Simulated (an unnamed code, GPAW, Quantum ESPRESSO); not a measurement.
# The valence band of W2C as photoemission sees it, part 5 of 8

Aim: the valence spectrum of W2C from He I to hard X-rays, and which orbitals make each feature.

unnamed code, Quantum ESPRESSO 7.5 and GPAW 26.7.0; DFT, PBE, plane-wave PAW, default files, scalar-relativistic (the session's first sound run).

So far. Step 3 (With spin–orbit coupling): Of the bands kept, 6 cross the Fermi level on this path (spinor bands, one electron each). Step 5 (The same cell in Quantum ESPRESSO): The run ends at a pressure of -4.41 GPa, with forces up to 0.010 eV/Å.

### Step 7. Projected DOS and spectra

Level of this step: DFT, PBE, plane waves, ultrasoft GBRV pseudopotentials, scalar-relativistic (Quantum ESPRESSO).

projwfc.x splits the states by atom and shell, which the spectra need, since each shell has its own cross section.

projwfc.in reads:

```
&projwfc
  prefix = 'pes'
  outdir = './tmp'
  filpdos = 'pes'
  ngauss = 0
  degauss = 0.00735
  DeltaE = 0.05
  Emin = -8.6
  Emax = 33.4
/
```

Started as:

```console
OMP_NUM_THREADS=1 mpirun -n 2 projwfc.x -nk 2 -in projwfc.in > projwfc.out
```

Log:

```text
[banner, memory and clock lines left out]
Program PROJWFC v.7.5 starts

          URL

     ./tmp/pes.save/

     IMPORTANT: XC functional enforced from input :
     Exchange-correlation= PBE
                           (   1   4   3   4   0   0   0)
     Any further DFT definition will be discarded
     Please, verify this is what you really want

     G-vector sticks info

     negative rho (up, down):  1.350E-01 0.000E+00

     Gaussian broadening (read from input): ngauss,degauss=   0    0.007350

     Calling projwave ....

  Problem Sizes
  natomwfc =           30
  nbnd     =           26
  nkstot   =          667
  npwx     =         1116
  nkb      =           60

     Atomic states used for projection
     (read from pseudopotential files):

     state #   1: atom   1 (W  ), wfc  1 (l=0 m= 1)
     state #   2: atom   1 (W  ), wfc  2 (l=1 m= 1)
     state #   3: atom   1 (W  ), wfc  2 (l=1 m= 2)
     state #   4: atom   1 (W  ), wfc  2 (l=1 m= 3)
     state #   5: atom   1 (W  ), wfc  3 (l=2 m= 1)
     state #   6: atom   1 (W  ), wfc  3 (l=2 m= 2)
     state #   7: atom   1 (W  ), wfc  3 (l=2 m= 3)
     state #   8: atom   1 (W  ), wfc  3 (l=2 m= 4)
     state #   9: atom   1 (W  ), wfc  3 (l=2 m= 5)
     state #  10: atom   1 (W  ), wfc  4 (l=0 m= 1)
     state #  11: atom   1 (W  ), wfc  5 (l=1 m= 1)
     state #  12: atom   1 (W  ), wfc  5 (l=1 m= 2)
     state #  13: atom   1 (W  ), wfc  5 (l=1 m= 3)
     state #  14: atom   2 (W  ), wfc  1 (l=0 m= 1)
     state #  15: atom   2 (W  ), wfc  2 (l=1 m= 1)
     state #  16: atom   2 (W  ), wfc  2 (l=1 m= 2)
     state #  17: atom   2 (W  ), wfc  2 (l=1 m= 3)
     state #  18: atom   2 (W  ), wfc  3 (l=2 m= 1)
     state #  19: atom   2 (W  ), wfc  3 (l=2 m= 2)
     state #  20: atom   2 (W  ), wfc  3 (l=2 m= 3)
     state #  21: atom   2 (W  ), wfc  3 (l=2 m= 4)
     state #  22: atom   2 (W  ), wfc  3 (l=2 m= 5)
     state #  23: atom   2 (W  ), wfc  4 (l=0 m= 1)
     state #  24: atom   2 (W  ), wfc  5 (l=1 m= 1)
     state #  25: atom   2 (W  ), wfc  5 (l=1 m= 2)
     state #  26: atom   2 (W  ), wfc  5 (l=1 m= 3)
     state #  27: atom   3 (C  ), wfc  1 (l=0 m= 1)
     state #  28: atom   3 (C  ), wfc  2 (l=1 m= 1)
     state #  29: atom   3 (C  ), wfc  2 (l=1 m= 2)
     state #  30: atom   3 (C  ), wfc  2 (l=1 m= 3)

 k =   0.0000000000  0.0000000000  0.0000000000
==== e(   1) =   -53.44916 eV ====
     psi = 0.472*[#   1]+0.472*[#  14]+0.025*[#  10]+0.025*[#  23]+0.005*[#  27]

    |psi|^2 = 1.000
==== e(   2) =   -53.37389 eV ====
     psi = 0.472*[#   1]+0.472*[#  14]+0.025*[#  28]+0.008*[#  10]+0.008*[#  23]
          +0.008*[#   5]+0.008*[#  18]
    |psi|^2 = 1.000
==== e(   3) =   -18.10334 eV ====
     psi = 0.478*[#   2]+0.478*[#  15]+0.016*[#  11]+0.016*[#  24]+0.013*[#  27]

    |psi|^2 = 1.000
==== e(   4) =   -17.51573 eV ====
     psi = 0.243*[#   3]+0.243*[#   4]+0.243*[#  16]+0.243*[#  17]+0.006*[#  12]
          +0.006*[#  13]+0.006*[#  25]+0.006*[#  26]
    |psi|^2 = 1.000
==== e(   5) =   -17.51573 eV ====
     psi = 0.243*[#   3]+0.243*[#   4]+0.243*[#  16]+0.243*[#  17]+0.006*[#  12]
          +0.006*[#  13]+0.006*[#  25]+0.006*[#  26]
    |psi|^2 = 1.000
==== e(   6) =   -17.38032 eV ====
     psi = 0.235*[#   3]+0.235*[#   4]+0.235*[#  16]+0.235*[#  17]+0.013*[#  12]
          +0.013*[#  13]+0.013*[#  25]+0.013*[#  26]+0.003*[#  29]+0.003*[#  30]

    |psi|^2 = 1.000
==== e(   7) =   -17.38032 eV ====
     psi = 0.235*[#   3]+0.235*[#   4]+0.235*[#  16]+0.235*[#  17]+0.013*[#  12]
          +0.013*[#  13]+0.013*[#  25]+0.013*[#  26]+0.003*[#  29]+0.003*[#  30]

    |psi|^2 = 1.000
==== e(   8) =   -17.21982 eV ====
     psi = 0.467*[#   2]+0.467*[#  15]+0.031*[#  11]+0.031*[#  24]+0.003*[#  28]

    |psi|^2 = 1.000
==== e(   9) =     6.79266 eV ====
     psi = 0.359*[#  27]+0.264*[#  10]+0.264*[#  23]+0.027*[#  11]+0.027*[#  24]
          +0.022*[#   1]+0.022*[#  14]+0.006*[#   2]+0.006*[#  15]
    |psi|^2 = 0.999
==== e(  10) =    12.98711 eV ====
     psi = 0.361*[#  28]+0.248*[#   5]+0.248*[#  18]+0.061*[#  10]+0.061*[#  23]
          +0.010*[#   1]+0.010*[#  14]
    |psi|^2 = 0.999
==== e(  11) =    15.97811 eV ====
     psi = 0.237*[#  29]+0.237*[#  30]+0.111*[#   8]+0.111*[#   9]+0.111*[#  21]
          +0.111*[#  22]+0.018*[#   6]+0.018*[#   7]+0.018*[#  19]+0.018*[#  20]
          +0.001*[#  12]+0.001*[#  13]+0.001*[#  25]+0.001*[#  26]
    |psi|^2 = 0.998
==== e(  12) =    15.97811 eV ====
     psi = 0.237*[#  29]+0.237*[#  30]+0.111*[#   8]+0.111*[#   9]+0.111*[#  21]
          +0.111*[#  22]+0.018*[#   6]+0.018*[#   7]+0.018*[#  19]+0.018*[#  20]
          +0.001*[#  12]+0.001*[#  13]+0.001*[#  25]+0.001*[#  26]
    |psi|^2 = 0.998
==== e(  13) =    17.41092 eV ====
     psi = 0.226*[#  11]+0.226*[#  24]+0.183*[#  27]+0.161*[#  10]+0.161*[#  23]
          +0.015*[#   2]+0.015*[#  15]+0.006*[#   1]+0.006*[#  14]
    |psi|^2 = 0.997
==== e(  14) =    19.92538 eV ====
     psi = 0.485*[#   5]+0.485*[#  18]+0.007*[#  27]+0.006*[#  11]+0.006*[#  24]
          +0.001*[#  10]+0.001*[#  23]
    |psi|^2 = 0.990
==== e(  15) =    20.03898 eV ====
     psi = 0.243*[#   8]+0.243*[#   9]+0.243*[#  21]+0.243*[#  22]+0.003*[#   6]
          +0.003*[#   7]+0.003*[#  19]+0.003*[#  20]+0.002*[#  12]+0.002*[#  13]
          +0.002*[#  25]+0.002*[#  26]
    |psi|^2 = 0.995
==== e(  16) =    20.03898 eV ====
     psi = 0.243*[#   8]+0.243*[#   9]+0.243*[#  21]+0.243*[#  22]+0.003*[#   6]
          +0.003*[#   7]+0.003*[#  19]+0.003*[#  20]+0.002*[#  12]+0.002*[#  13]
          +0.002*[#  25]+0.002*[#  26]
    |psi|^2 = 0.995
[...]
+0.003*[#   9]+0.003*[#  21]+0.003*[#  22]+0.001*[#  12]+0.001*[#  13]
          +0.001*[#  25]+0.001*[#  26]
[...]
+0.003*[#   9]+0.003*[#  21]+0.003*[#  22]+0.001*[#  12]+0.001*[#  13]
          +0.001*[#  25]+0.001*[#  26]
[...]
+0.094*[#   9]+0.094*[#  21]+0.094*[#  22]+0.048*[#  29]+0.048*[#  30]

[...]
+0.094*[#   9]+0.094*[#  21]+0.094*[#  22]+0.048*[#  29]+0.048*[#  30]

[...]
+0.013*[#   5]+0.013*[#  18]
[...]
+0.101*[#  20]+0.043*[#   8]+0.043*[#   9]+0.043*[#  21]+0.043*[#  22]

[...]
+0.101*[#  20]+0.043*[#   8]+0.043*[#   9]+0.043*[#  21]+0.043*[#  22]

[...]
+0.015*[#   1]+0.015*[#  14]
[...]
+0.004*[#  18]
[...]
k =   0.0000000000  0.0000000000  0.0546844232
[...]
+0.018*[#  23]+0.005*[#  27]
[...]
+0.006*[#  14]+0.003*[#  28]
[...]
+0.004*[#  24]+0.002*[#  10]+0.002*[#  23]
[...]
+0.003*[#  25]+0.003*[#  26]
[...]
+0.003*[#  25]+0.003*[#  26]
[...]
+0.004*[#  10]+0.004*[#  23]
[...]
+0.002*[#  12]+0.002*[#  13]+0.002*[#  25]+0.002*[#  26]
[...]
+0.002*[#  12]+0.002*[#  13]+0.002*[#  25]+0.002*[#  26]
[...]
+0.003*[#  10]+0.003*[#  23]
[...]
k =   0.0000000000  0.0000000000  0.1093688465
[...]
+0.006*[#  23]+0.003*[#  27]+0.002*[#  28]
[...]
+0.009*[#  10]+0.009*[#  23]+0.006*[#   5]+0.006*[#  18]
[...]
+0.007*[#  13]+0.007*[#  25]+0.007*[#  26]
[...]
+0.007*[#  13]+0.007*[#  25]+0.007*[#  26]
[...]
+0.008*[#  23]+0.003*[#  28]+0.001*[#  27]
[...]
+0.005*[#  24]+0.004*[#  10]+0.004*[#  23]
[...]
+0.002*[#  25]+0.002*[#  26]+0.002*[#  29]+0.002*[#  30]
[...]
+0.002*[#  25]+0.002*[#  26]+0.002*[#  29]+0.002*[#  30]
[...]
+0.005*[#  12]+0.005*[#  13]+0.005*[#  25]+0.005*[#  26]
[...]
+0.005*[#  12]+0.005*[#  13]+0.005*[#  25]+0.005*[#  26]
[...]
+0.017*[#   1]+0.017*[#  14]+0.015*[#  11]+0.015*[#  24]
[...]
k =   0.0000000000  0.0000000000  0.1640532697
[...]
+0.001*[#  27]
[...]
+0.009*[#  10]+0.009*[#  23]+0.004*[#   5]+0.004*[#  18]
[...]
+0.007*[#  13]+0.007*[#  25]+0.007*[#  26]
[...]
+0.007*[#  13]+0.007*[#  25]+0.007*[#  26]
[...]
+0.002*[#  11]+0.002*[#  24]+0.002*[#  27]
[...]
+0.008*[#  10]+0.008*[#  23]+0.004*[#  27]
[...]
+0.001*[#  12]+0.001*[#  13]+0.001*[#  25]+0.001*[#  26]
[...]
k =   0.0000000000  0.0000000000  0.2187376929
[...]
+0.002*[#  28]
[...]
+0.050*[#   7]+0.050*[#  19]+0.050*[#  20]
[...]
+0.050*[#   7]+0.050*[#  19]+0.050*[#  20]
[...]
+0.001*[#  15]
[...]
k =   0.0000000000  0.0000000000  0.2734221162
[...]
+0.004*[#  18]
[...]
+0.005*[#  14]
[...]
k =   0.0000000000  0.0000000000 -0.3281065394
[...]
+0.004*[#  18]
[...]
+0.003*[#  15]
[...]
+0.008*[#  14]
[...]
+0.001*[#  15]
[...]
k =   0.0000000000  0.0481125224  0.0000000000
[...]
k =   0.0000000000  0.0481125224  0.0546844232
[...]
+0.004*[#  27]
[...]
+0.001*[#  20]
[...]
+0.001*[#  23]
[...]
+0.001*[#  26]
[...]
k =   0.0000000000  0.0481125224  0.1093688465
[...]
+0.002*[#  20]
[...]
+0.001*[#  18]
[...]
k =   0.0000000000  0.0481125224  0.1640532697
[...]
k =   0.0000000000  0.0481125224  0.2187376929
[...]
k =   0.0000000000  0.0481125224  0.2734221162
[...]
k =   0.0000000000  0.0481125224 -0.3281065394
[...]
+0.001*[#  26]
[...]
k =   0.0000000000  0.0962250449  0.0000000000
[...]
+0.001*[#  30]
[...]
+0.002*[#  26]
[...]
+0.072*[#   9]+0.072*[#  21]+0.072*[#  22]+0.041*[#  29]+0.
[... cut ...]
24*[#  16]
[...]
+0.002*[#   6]+0.002*[#   7]+0.002*[#  19]+0.002*[#  20]
[...]
+0.001*[#  24]
[...]
+0.004*[#  12]+0.004*[#  13]+0.004*[#  25]+0.004*[#  26]
[...]
+0.003*[#  29]+0.003*[#  30]
[...]
+0.003*[#   5]+0.003*[#  18]
[...]
+0.008*[#   1]+0.008*[#  14]+0.002*[#   5]+0.002*[#  18]
[...]
k =  -0.2500000000  0.5292377467 -0.1093688465
[...]
+0.001*[#  29]+0.001*[#  30]
[...]
+0.001*[#  13]+0.001*[#  25]+0.001*[#  26]
[...]
+0.001*[#   6]+0.001*[#   7]+0.001*[#  19]+0.001*[#  20]
[...]
+0.001*[#  24]
[...]
+0.003*[#  15]+0.002*[#   1]+0.002*[#  14]
[...]
+0.005*[#  17]+0.002*[#  10]+0.002*[#  23]
[...]
+0.001*[#   4]+0.001*[#  16]+0.001*[#  17]
[...]
+0.002*[#  15]+0.001*[#  27]+0.001*[#  28]
[...]
+0.001*[#   4]+0.001*[#  16]+0.001*[#  17]
[...]
+0.006*[#  25]+0.006*[#  26]
[...]
+0.007*[#  24]
[...]
+0.001*[#  11]+0.001*[#  24]
[...]
+0.010*[#  30]+0.008*[#   5]+0.008*[#  18]
[...]
+0.004*[#  29]+0.004*[#  30]+0.001*[#   1]+0.001*[#  14]
[...]
+0.005*[#  14]+0.002*[#  27]+0.001*[#   5]+0.001*[#  18]
[...]
+0.004*[#  14]+0.004*[#  18]+0.004*[#  29]+0.004*[#  30]
[...]
==== e(  25) =    31.41555 eV ====
     psi = 0.197*[#  10]+0.197*[#  23]+0.064*[#  12]+0.064*[#  13]+0.064*[#  25]
[...]
+0.004*[#  21]+0.004*[#  22]+0.002*[#   5]+0.002*[#  18]
    |psi|^2 = 0.958
==== e(  26) =    32.63403 eV ====
     psi = 0.146*[#  10]+0.146*[#  23]+0.085*[#  12]+0.085*[#  13]+0.085*[#  25]
[...]
+0.001*[#  17]+0.001*[#  18]
    |psi|^2 = 0.916

 k =  -0.2500000000  0.5292377467 -0.1640532697
==== e(   1) =   -53.38593 eV ====
     psi = 0.472*[#   1]+0.472*[#  14]+0.007*[#  10]+0.007*[#  23]+0.007*[#  29]
[...]
+0.001*[#  11]+0.001*[#  24]
    |psi|^2 = 1.000
==== e(   2) =   -53.37675 eV ====
     psi = 0.481*[#   1]+0.481*[#  14]+0.009*[#  10]+0.009*[#  23]+0.005*[#  29]
          +0.005*[#  30]+0.001*[#  12]+0.001*[#  13]+0.001*[#  25]+0.001*[#  26]

    |psi|^2 = 1.000
==== e(   3) =   -17.96286 eV ====
     psi = 0.198*[#   3]+0.198*[#   4]+0.198*[#  16]+0.198*[#  17]+0.085*[#   2]
          +0.085*[#  15]+0.010*[#  27]+0.004*[#  29]+0.004*[#  30]+0.002*[#  12]
          +0.002*[#  13]+0.002*[#  25]+0.002*[#  26]+0.001*[#   8]+0.001*[#   9]
          +0.001*[#  21]+0.001*[#  22]
    |psi|^2 = 1.000
==== e(   4) =   -17.89135 eV ====
     psi = 0.189*[#   3]+0.189*[#   4]+0.189*[#  16]+0.189*[#  17]+0.103*[#   2]
          +0.103*[#  15]+0.008*[#  29]+0.008*[#  30]+0.007*[#  28]+0.001*[#   8]
          +0.001*[#   9]+0.001*[#  21]+0.001*[#  22]+0.001*[#  10]+0.001*[#  23]

    |psi|^2 = 1.000
==== e(   5) =   -17.81373 eV ====
     psi = 0.201*[#   3]+0.201*[#   4]+0.201*[#  16]+0.201*[#  17]+0.081*[#   2]
          +0.081*[#  15]+0.007*[#  29]+0.007*[#  30]+0.005*[#  27]+0.002*[#   8]
          +0.002*[#   9]+0.002*[#  21]+0.002*[#  22]
    |psi|^2 = 1.000
==== e(   6) =   -17.64365 eV ====
     psi = 0.228*[#   3]+0.228*[#   4]+0.228*[#  16]+0.228*[#  17]+0.028*[#   2]
          +0.028*[#  15]+0.015*[#  28]+0.002*[#  12]+0.002*[#  13]+0.002*[#  25]
          +0.002*[#  26]+0.001*[#  27]+0.001*[#   8]+0.001*[#   9]+0.001*[#  21]
          +0.001*[#  22]
    |psi|^2 = 1.000
==== e(   7) =   -1
```

This step gave:

```yaml
share_of_occupied_states_in_no_projected_shell: 0.0024 of the occupied states in the window
dos_at_the_fermi_level: 1.388 states/eV/cell
```

Maxima picked by a test of local sharpness, so broad peaks and shoulders can be missing; peaks within 0.45 eV of a curve's cut are left out. Valence peaks, by row:

```
photon energy (eV)  binding energy (eV)  height (% of the maximum within 13 eV)  main shell  its share (%)
              21.2                7.752                                   40.76        W 5d          50.97
              21.2                5.752                                     100        W 5d           53.9
              21.2                3.652                                   74.83        W 5d          91.34
              21.2                2.502                                   62.82        W 5d          91.44
              21.2                1.302                                   36.31        W 5d          95.62
              21.2               0.6521                                   39.24        W 5d          95.12
              21.2               0.2521                                   41.88        W 5d          94.82
               100                12.85                                   74.26        C 2s          80.01
               100                7.752                                   43.07        W 5d          47.57
               100                5.752                                     100        W 5d          53.06
               100                3.702                                   75.19        W 5d          89.33
               100                2.452                                   63.27        W 5d          89.24
               100                1.302                                   35.92        W 5d          95.14
               100               0.6521                                   38.77        W 5d          94.76
               100               0.2521                                   41.38        W 5d          94.46
               250                12.85                                     100        C 2s           96.1
               250                7.802                                   20.28        C 2p          49.72
               250                5.752                                   33.41        C 2p          71.58
               250                3.702                                   19.67        W 5d          50.04
               250                2.352                                   16.12        W 5d          49.67
               250               0.6521                                    6.74        W 5d          79.89
               250               0.2021                                   7.232        W 5d          78.94
              1487                12.85                                   31.31        W 5d          64.72
              1487                7.802                                    32.7        W 5d          89.74
              1487                5.752                                   77.34        W 5d          98.26
              1487                3.652                                     100        W 5d          96.34
              1487                2.502                                   83.13        W 5d          97.41
              1487                1.302                                   49.19        W 5d          99.48
              1487               0.6521                                   52.81        W 5d          99.62
              1487               0.2521                                   56.18        W 5d          99.62
              9252                12.85                                    29.8        W 5d          61.71
              9252                7.802                                    39.3        W 5d          67.74
              9252                5.752                                   72.77        W 5d          94.74
              9252                3.702                                     100        W 5d          87.26
              9252                2.452                                   80.83        W 5d          90.77
              9252                1.302                                   45.23        W 5d          98.15
              9252               0.6521                                   48.35        W 5d          98.72
              9252               0.2521                                   51.43        W 5d          98.73
```

Spectra as before, but with a recipe of its own (widths, and in some runs the light), which changes peak heights and what is resolved: Gaussian 0.1 eV, Lorentzian 0.05 eV plus 0.03 times the binding energy, linear light, analyser at 0°, Fermi edge at 77 K; some photon energies differ too.

[end of part 5 of 8]

[Logs are printed without paths, hosts, clocks, repeated set-up lines and the standing remarks that a program may print on its own settings, such as how far it seeks lower states.]

[Hosts, paths, dates, database ids (printed as entryN), source tags and the programs' standing remarks are cut or masked in the printed files.]

[Maps of the electrostatic potential energy from the unnamed code leave out the sawtooth potential of an applied field or a dipole correction, so their vacuum need not be flat; work functions include it.]

[Peak lists hold at most the 14 tallest peaks of each spectrum; further lines can be left out.]
